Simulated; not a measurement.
## Formation energy and levels of the substitutional impurity Cd_Ra in RaF2 (Fm-3m)

Charge states of Cd_Ra in RaF2 (Fm-3m), set against the band edges. Model: a cell of 48 host atoms with 1 Ra taken out and 1 Cd put in.

Method: place-levels on PBEsol runs: charge-transition levels and formation energies with image-charge correction and potential alignment at the atomic sites.

## (1) The structure

The cell holds 48 atoms: 15 Ra, 1 Cd and 32 F. Its edges and angles: a = 10.965 Å, b = 10.965 Å, c = 10.965 Å, α = 109.5°, β = 109.5°, γ = 109.5°. It derives from RaF2 (space group Fm-3m). Nearest the centre at fractional (0.750, 0.750, 0.500): Cd16 at 0.00 Å, F32 at 2.74 Å, F31 at 2.74 Å, F17 at 2.74 Å, F28 at 2.74 Å, F45 at 2.74 Å, F48 at 2.74 Å, F36 at 2.74 Å.

Known beforehand: the electronic dielectric constant, 2.45, and the static one, 8.44, from a response run on this crystal (DFPT, PBEsol) at that run's own cell.

The cell's shortest repeat is 11.0 Å.

## (2) What was run first

Levels follow from differences of total energies between charge states, each relaxed by itself.

The atoms start from small random displacements, which break the site symmetry. Forces are taken at one point at (¼, ¼, ¼). The cell holds 1 electron more than the neutral one, with a uniform background that keeps it neutral on the whole. The electron count is odd, so at least one spin is unpaired; this run locks the moment at 1 μB.

The sampling was tested on the host first: at the k-points planned (1x1x1 shifted 0.25 0.25 0.25) its energy lies 0.000 eV an atom from the dense-mesh value, under the bound of 0.02 eV set for this test; that bounds the host's error, not the defect's.

One of the inputs; charge, spin and start change from state to state.

qm1_M1.relax/input.yaml reads:

```yaml
crystal:
  lattice:
    - [-6.33056001, 6.33056001, 6.33056001]
    - [6.33056001, -6.33056001, 6.33056001]
    - [6.33056001, 6.33056001, -6.33056001]
  atoms:
    - { symbol: Ra, position: [0.0, 0.0, 0.0] }
    - { symbol: Ra, position: [0.0, 0.25, 0.75] }
    - { symbol: Ra, position: [0.0, 0.5, 0.5] }
    - { symbol: Ra, position: [0.0, 0.75, 0.25] }
[... 2 atom lines left out ...]
    - { symbol: Ra, position: [0.25, 0.5, 0.25] }
[... 1 atom line left out ...]
    - { symbol: Ra, position: [0.5, 0.0, 0.5] }
    - { symbol: Ra, position: [0.5, 0.25, 0.25] }
    - { symbol: Ra, position: [0.5, 0.5, 0.0] }
    - { symbol: Ra, position: [0.5, 0.75, 0.75] }
    - { symbol: Ra, position: [0.75, 0.0, 0.25] }
[... 1 atom line left out ...]
    - { symbol: Ra, position: [0.75, 0.5, 0.75] }
    - { symbol: Ra, position: [0.75, 0.75, 0.5] }
    - { symbol: F, position: [0.0, 0.0, 0.75] }
[... 10 atom lines left out ...]
    - { symbol: F, position: [0.5, 0.75, 0.5] }
[... 2 atom lines left out ...]
    - { symbol: F, position: [0.75, 0.5, 0.5] }
    - { symbol: F, position: [0.75, 0.75, 0.25] }
[... 3 atom lines left out ...]
    - { symbol: F, position: [0.0, 0.75, 0.5] }
[... 6 atom lines left out ...]
    - { symbol: F, position: [0.5, 0.5, 0.25] }
[... 1 atom line left out ...]
    - { symbol: F, position: [0.75, 0.0, 0.5] }
[... 2 atom lines left out ...]
    - { symbol: F, position: [0.75, 0.75, 0.75] }
  supercell: [1, 1, 1]
  defects: [{ substitution: { at: 15, symbol: Cd } }]
total_charge: -1
basis:
  ecutwfc: 420
  xc_grid: 2
hamiltonian:
  xc: pbesol
kpoints:
  mp_grid: { grid: [1, 1, 1], shift: [0.25, 0.25, 0.25] }
magnetization:
  spin_polarized: true
  initial_magnetization: 1
  spin_locking: { lock_magnetization: hard }
scf:
  occupations: { method: fixed }
  max_iter: 80
output:
  forces: true
  charged_corrections: { epsilon: 2.45, static_epsilon: 8.44 }
relax:
  f_tol: 0.02
  max_steps: 80
  random_displacement: { seed: 7129 }
checkpoint:
  write: "../qm1_M1.relax.run"
  compress: false
  write_wavefunctions: true
  write_every: 100000
```

Launch:

```
dft run input.yaml --threads 4 --pin off --max-ram 7536MiB --backend cpu --events-out ev --progress --plain --runs-dir out
```

The relaxed structure is kept and the sampling changed to a 2×2×2 shifted mesh.

The run of this state that the levels use, under PBEsol:

qm1_M1.point/input.yaml reads:

```yaml
crystal:
  checkpoint: "../qm1_M1.relax.run"
  host: checkpoint
total_charge: -1
basis:
  ecutwfc: 420
  xc_grid: 2
hamiltonian:
  xc: pbesol
kpoints:
  mp_grid: { grid: [2, 2, 2], shift: [0.5, 0.5, 0.5] }
magnetization:
  spin_polarized: true
  initial_magnetization: 1
  spin_locking: { lock_magnetization: hard }
scf:
  occupations: { method: fermi_dirac, width: 0.01 }
  max_iter: 80
output:
  forces: true
  eigenvalues: true
  charged_corrections:
    epsilon: 2.45
    static_epsilon: 8.44
    defect_position: [0.75, 0.75, 0.5]
  eigenstates: { localisation: true }
  populations: true
  efg: {}
  band_densities: [{ bands: [v1, v1] }, { bands: [c1, c1] }]
  write_density: true
  write_potential: true
  volumetric_format: npy
  elf: true
checkpoint:
  read: "../qm1_M1.relax.run"
  write: "../qm1_M1.point.run"
  compress: false
  write_wavefunctions: false
  write_every: 100000
```

Relaxations under PBEsol at one point at (¼, ¼, ¼); times on 4 threads of Arm Neoverse V2, shared host:

```
charge  moment (μB)  occupations        outcome  steps  largest displacement against the far atoms (Å)     time
    −1            1        fixed      converged      9                                            0.44  4.5 min
     0            0        fixed      converged     11                                            0.52  2.4 min
    +1            1        fixed  not converged      -                                               -  2.5 min
    +1            1  fermi-dirac      converged      5                                            0.33  6.1 min
```

Single points under PBEsol at a 2×2×2 shifted mesh; times on 4 threads of Arm Neoverse V2, shared host:

| charge | moment (μB) | occupations | outcome | time |
| --- | --- | --- | --- | --- |
| −1 | 1 | fermi-dirac | converged | 3.2 min |
| 0 | 0 | fermi-dirac | converged | 1.9 min |
| +1 | 1 | fermi-dirac | converged | 4.4 min |

Distances (Å) from Cd16 to the nearest atoms after relaxation with PBEsol:

```csv
charge,moment (μB),1.,2.,3.,4.,5.,6.
−1,1,F 2.49,F 2.50,F 2.50,F 2.50,F 3.28,F 3.28
0,0,F 2.28,F 2.28,F 2.29,F 2.30,F 2.59,F 2.67
+1,1,F 2.41,F 2.41,F 2.43,F 2.43,F 2.45,F 2.46
```

## (3) Placing the levels, PBEsol

A charged cell interacts with its images and the background, and its potential has another zero than the host's. place-levels removes the first by a point-charge model, screened by the static dielectric constant since the ions have relaxed around the charge, and the second by comparing potentials at atoms far from the defect.

The host is a run of the defect-free crystal in the same cutoffs, grids and k-points, so that basis and sampling errors cancel in part in the differences. Its band edges come from a run of the primitive cell that searches the zone for them. Chemical potentials are energies per atom of Ra (Im-3m) and Cd (hcp), run with the same functional and cutoff.

levels.point.yaml reads:

```yaml
host:
  run: host.point.run
  levels_from: { run: edges.point.run }
states: [qm1_M1.point.run, q0.point.run, qp1_M1.point.run]
geometry_from:
  qm1_M1.point.run: qm1_M1.relax.run
  q0.point.run: q0.relax.run
  qp1_M1.point.run: qp1_M1.relax_smeared.run
chemical_potentials:
  Ra:
    energy: -15185.396191
    dataset: "<sha256 of the dataset>"
  Cd:
    energy: -8184.064805
    dataset: <sha256 of the dataset>
epsilon: 2.45
static_epsilon: 8.44
vertical:
  - { from: qm1_M1.point.run, to: qm1_M1.point_neutral.run }
  - { from: qp1_M1.point.run, to: qp1_M1.point_neutral.run }
```

Launch:

```
dft place-levels levels.point.yaml -- --threads 4 --pin off --max-ram 7536MiB
```

Numbers of over 12 decimals in the logs are rounded to 6 here.

What it wrote:

```text
[... repeated set-up lines and file paths are left out, and long positions are rounded to six places ...]
(+1/0) 0.028 eV above the valence edge, 5.971 eV under the conduction edge
(0/-1) 4.792 eV above the valence edge, 1.207 eV under the conduction edge
formation energy of charge +1: +5.789 eV with the Fermi level at the valence edge
formation energy of charge 0: +5.817 eV with the Fermi level at the valence edge
formation energy of charge -1: +10.609 eV with the Fermi level at the valence edge
vertical -1 to 0: no energy, since no alignment is typed
  the change from vertical[0].from (qm1_M1.point.run) to vertical[0].to (qm1_M1.point_neutral.run): by its potential at epsilon 2.45 it stands at 0.750 0.730 0.480, with an rms radius of about 1.6 Å (0.9 0.9 0.9 Å across the planes of the cell's vectors); [...]
vertical +1 to 0: no energy, since no alignment is typed
  the change from vertical[1].from (qp1_M1.point.run) to vertical[1].to (qp1_M1.point_neutral.run): by its potential at epsilon 2.45 it stands at 0.749 0.750 0.499, with an rms radius of about 3.4 Å (2.0 2.0 2.0 Å across the planes of the cell's vectors); [...]
  edges by pbesol of host.levels_from (edges.point.run), its mesh sampled to repeats of 35.81 Å (the valence edge +0.039 eV and the conduction edge -0.538 eV from those of the host's own run), gap 5.999 eV; the host is sampled to repeats of 25.32 Å
  the defect's cells are sampled to repeats of 25.32 Å, like sampling
  charge +1: -261670.2934 eV with its correction of -0.202 eV, at epsilon 8.44, aligned at sites: -0.4472 eV, mean over 3 atomic sites at or beyond 5.48 Å from the defect at [0.7500, 0.7500, 0.5000], with +0.000000 for the charge's moments and without [...]
  states[2] (qp1_M1.point.run): levels filled in part (TS 0.017 eV): its energy is of no whole electron's
  charge 0: +0.000 eV for its dipole among its images, +0.000 omitted
  charge -1: -261655.7465 eV with its correction of +0.470 eV, at epsilon 8.44, aligned at sites: -0.2248 eV, mean over 3 atomic sites at or beyond 5.48 Å from the defect at [0.7500, 0.7500, 0.5000], with +0.000000 for the charge's moments and without [...]
  of states[2] (qp1_M1.point.run): it parts from the run at its places by a charge that spreads by about 2 Å along one vector (1.6 Å or more is wide), by its potential at epsilon 2.45, taken for that of held ions (one typed too small widens it), where the [...]
  of states[1] (q0.point.run): its alignment with the host at atomic sites is doubtful: the cell is too small to show whether the defect's potential has decayed: take a larger one
  of states[0] (qm1_M1.point.run): its alignment with the host at atomic sites is doubtful: the cell is too small to show whether the defect's potential has decayed: take a larger one
  vertical[1].from (qp1_M1.point.run): levels filled in part (TS 0.017 eV): its energy is of no whole electron's
  of vertical[1].from (qp1_M1.point.run): it parts from the run at its places by a charge that spreads by about 2 Å along one vector (1.6 Å or more is wide), by its potential at epsilon 2.45, taken for that of held ions (one typed too small widens it), where [...]
```

It took 0.29 s on 4 threads of Arm Neoverse V2, shared host.

Levels between the charges placed, in eV above the valence top:

```csv
,gap (eV),(+1/0),(0/−1)
PBEsol,6.00,0.03,4.79
```

Corrections by state:

```csv
charge,moment (μB),image terms and alignment (eV),band filling (eV),ε used,"over the lowest of its charge, as the program ranks them, band filling apart (eV)"
+1,1.0,-0.202,-,8.44,0.000
0,0.0,0.000,-,-,0.000
−1,1.0,0.470,-,8.44,0.000
```

The charged structures listed were also run neutral, and place-levels reads from each pair, by the potential or the spins, how wide the charge is by which they differ; that can be the carrier of either run.

```csv
charge,rms radius (Å),spread where it is widest against the cell (Å),wide from (Å),reading
+1,3.4,2.00,1.55,wide
−1,1.6,0.91,1.55,narrow
```

The neutral runs of these pairs need not share the spin of the lowest neutral state, and very wide values only mean spread over the cell.

From the program's caveats on the states, each cut to its opening words:

- charge +1 (1 μB): it parts from the run at its places by a charge that spreads by about 2 Å along one vector (1.6 Å or more is wide), by its potential at epsilon 2.45, taken for [...]
- charge +1 (1 μB), 0, −1 (1 μB): its alignment with the host at atomic sites is doubtful: the cell is too small to show whether the defect's potential has decayed: take a larger one

The host's formation energy from the elements is -3.784 eV per atom; it sets how far the chemical potentials can move.

Limit set by the element alone; other compounds of these elements are not counted. Chemical potentials from the elements' reference states: F 0.00 eV, Ra -11.35 eV, Cd 0.00 eV. Formation energies (F-rich), with the Fermi level at the valence top and at the conduction bottom (gap 6.00 eV):

```
charge  at valence top (eV)  at conduction bottom (eV)  correction included (eV)
    +1                -5.56                       0.44                     -0.20
     0                -5.54                      -5.54                      0.00
    −1                -0.74                      -6.74                      0.47
```

| Fermi level (eV) | lowest formation energy (eV) |
| --- | --- |
| 0.00 | -5.56 |
| 0.54 | -5.54 |
| 1.09 | -5.54 |
| 1.63 | -5.54 |
| 2.18 | -5.54 |
| 2.72 | -5.54 |
| 3.27 | -5.54 |
| 3.82 | -5.54 |
| 4.36 | -5.54 |
| 4.91 | -5.65 |
| 5.45 | -6.20 |
| 6.00 | -6.74 |

Limit set by the element alone; other compounds of these elements are not counted. Chemical potentials from the elements' reference states: Ra 0.00 eV, F -5.68 eV, Cd 0.00 eV. Formation energies (Ra-rich), with the Fermi level at the valence top and at the conduction bottom (gap 6.00 eV):

```csv
charge,at valence top (eV),at conduction bottom (eV),correction included (eV)
+1,5.79,11.79,-0.20
0,5.82,5.82,0.00
−1,10.61,4.61,0.47
```

Fermi level (eV), lowest formation energy (eV) and a bar from the least value:
```
     0.00       5.79 #############################
     0.54       5.82 ##############################
     1.09       5.82 ##############################
     1.63       5.82 ##############################
     2.18       5.82 ##############################
     2.72       5.82 ##############################
     3.27       5.82 ##############################
     3.82       5.82 ##############################
     4.36       5.82 ##############################
     4.91       5.70 ###########################
     5.45       5.15 ##############
     6.00       4.61
```

## (4) Outcome

```json
{
  "gap of the host": "6.00 eV (PBEsol)",
  "level (plus 1/0)": "0.03 eV above the valence top",
  "level (0/minus 1)": "4.79 eV above the valence top",
  "lowest of the charges placed, just above the valence top (0.02 eV)": "+1",
  "lowest of the charges placed, just below the conduction bottom (0.02 eV)": "−1",
  "lowest formation energy at mid-gap of the charges run, F-rich": "-5.54 eV",
  "lowest formation energy at mid-gap of the charges run, Ra-rich": "5.82 eV"
}
```

**Reading.** Of the charges placed (−1, 0 and +1), the lowest changes at 0.03 eV (+1/0) and 4.79 eV (0/−1) above the valence top, in a gap of 6.00 eV. (+1/0) lies nearer to a band edge than the share of the finite-size correction in it (0.20 eV), and that correction holds for a localised charge alone. (+1/0) lies 0.03 eV from a band edge, less than the doubt on such levels. Charges above +1 and below −1 were not placed, so these runs say nothing of levels that involve them. States placed: +1 at 1 μB; 0 at 0 μB; −1 at 1 μB. Other spin states or structures, where not listed, weren't placed. Cd is taken at its element; compounds, which aren't counted here, bound the chemical potentials and would shift these formation energies. The lowest formation energy (F-rich) is negative across the gap, so the defect would form by itself: these chemical potentials lie beyond what competing compounds allow, or the host is unstable against it. The program doubts the alignment of potentials for at least one state, a sign that the cell is small. What this leaves open: PBEsol makes the gap too small and tends to spread out bound carriers; where a gas molecule sets a chemical potential or the host's formation energy, its binding is uncorrected; spin–orbit coupling, which can matter with heavy atoms, is left out.

[Logs are printed without paths, hosts, clocks, repeated set-up lines and the standing remarks that a program may print on its own settings, such as how far it seeks lower states.]

[Hosts, paths, dates, database ids (printed as entryN), source tags and the programs' standing remarks are cut or masked in the printed files.]

[Where a table of states has a column of steps, it counts the stored structures, which are thinned; the runs took as many ionic steps or more.]

[A defect's name tells the site on which it was built; relaxed atoms can leave that site.]

[For some hosts the program warned that the k-mesh of the response run may be too coarse for force constants and the static dielectric constant; such warnings are not shown here.]
